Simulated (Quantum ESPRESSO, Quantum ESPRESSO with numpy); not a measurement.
## AlAs: gap against V/V0, fitted and tested on a withheld row

System: AlAs, 1 Al and 1 As in the cell, space group F-43m. Cell as run: a = 4.016, b = 4.016, c = 4.016 Å, angles 60.0, 60.0, 60.0°, 2 atoms. From the study “AlAs: band edges against volume”.

Method: DFT PBEsol, scalar-relativistic, plane waves, GBRV ultrasoft pseudopotentials (Quantum ESPRESSO 7.5). Settings shared by all rows: cutoff 40 Ry, 6×6×6 k-mesh. A parabola through the 5 volumes nearest rest with the conduction minimum at X gives dE_g/dlnV = 1.72 eV at V/V0 = 1, and the pressures give a bulk modulus of 73 GPa there, so the gap moves by -24 meV/GPa. Semilocal functionals usually give gaps that are too small, and light masses that are too light along with them. Spin–orbit coupling is left out, which can shift and split bands of the heavier elements.

Symmetry fixes shape and sites; hole masses are thermal values and scatter by a few per cent.

The table, with one value held back:

```csv
V/V0,gap (eV)
0.88,1.0817
0.91,1.1520
0.94,1.2162
0.96,1.2559
0.98,1.2934
1,1.3288
1.02,1.3620
1.04,?
1.06,1.4232
```

Q: Choose a law, fit it, and give the withheld gap (V/V0 = 1.04).

**Law.** While the same band edges bound the gap, it moves smoothly with the deformation; a parabola in u = ln(V/0.98) holds the slope and its change. In symbols, E_g = c0 + c1 u + c2 u², with gap in eV.

**Fit.** Least squares on 8 rows gives c0 = 1.29343, c1 = 1.7849 and c2 = -1.68611.

```csv
V/V0,u,computed,fit,computed − fit
0.88,-0.10763,1.0817,1.08179,-0.00009
0.91,-0.074108,1.1520,1.15189,0.00011
0.94,-0.041673,1.2162,1.21612,0.00008
0.96,-0.020619,1.2559,1.25591,-0.00001
0.98,0,1.2934,1.29343,-0.00003
1,0.020203,1.3288,1.32880,0.00000
1.02,0.040005,1.3620,1.36214,-0.00014
1.06,0.078472,1.4232,1.42311,0.00009
```

The slope at u = 0 is 1.78 eV per unit of ln V, the volume deformation potential of the gap.

**Prediction.** At V/V0 = 1.04, u = 0.059423, so the law predicts 1.39354 eV. The computed value is 1.3935 eV, within one unit of its last digit of the prediction. The row lies between fitted rows, so this is an interpolation. The miss is of the size of the rounding of the printed values.

Measured cost of this study's runs, whether or not they are used above (Quantum ESPRESSO's pw.x, PBEsol, AlAs, 2 atoms, cutoff 40 Ry), all on 3 MPI ranks of Intel Xeon at 2.80GHz (Skylake/Cascade Lake), shared host:

| run | k-mesh | dense mesh | runs | wall time |
| --- | --- | --- | --- | --- |
| SCF | 6×6×6 | – | 11 | 3.6 to 5 s each |
| cell relaxation | 6×6×6 | – | 1 | 14 s |
| states at fixed density | 14×14×14 | 14×14×14 | 7 | 8.8 to 12 s each |
| bands at fixed density | – | – | 18 | 5.2 to 24 s each |
| states at fixed density | 16×16×16 | 16×16×16 | 2 | 13 to 14 s each |

Each time is that of one step. Some steps read the files of earlier runs, which need not all be listed here.

[Launcher and loader lines and one remark on files are left out of these logs.]

[Logs are printed without paths, hosts, clocks, repeated set-up lines and the standing remarks that a program may print on its own settings, such as how far it seeks lower states.]

[Hosts, paths, dates, database ids (printed as entryN), source tags and the programs' standing remarks are cut or masked in the printed files.]
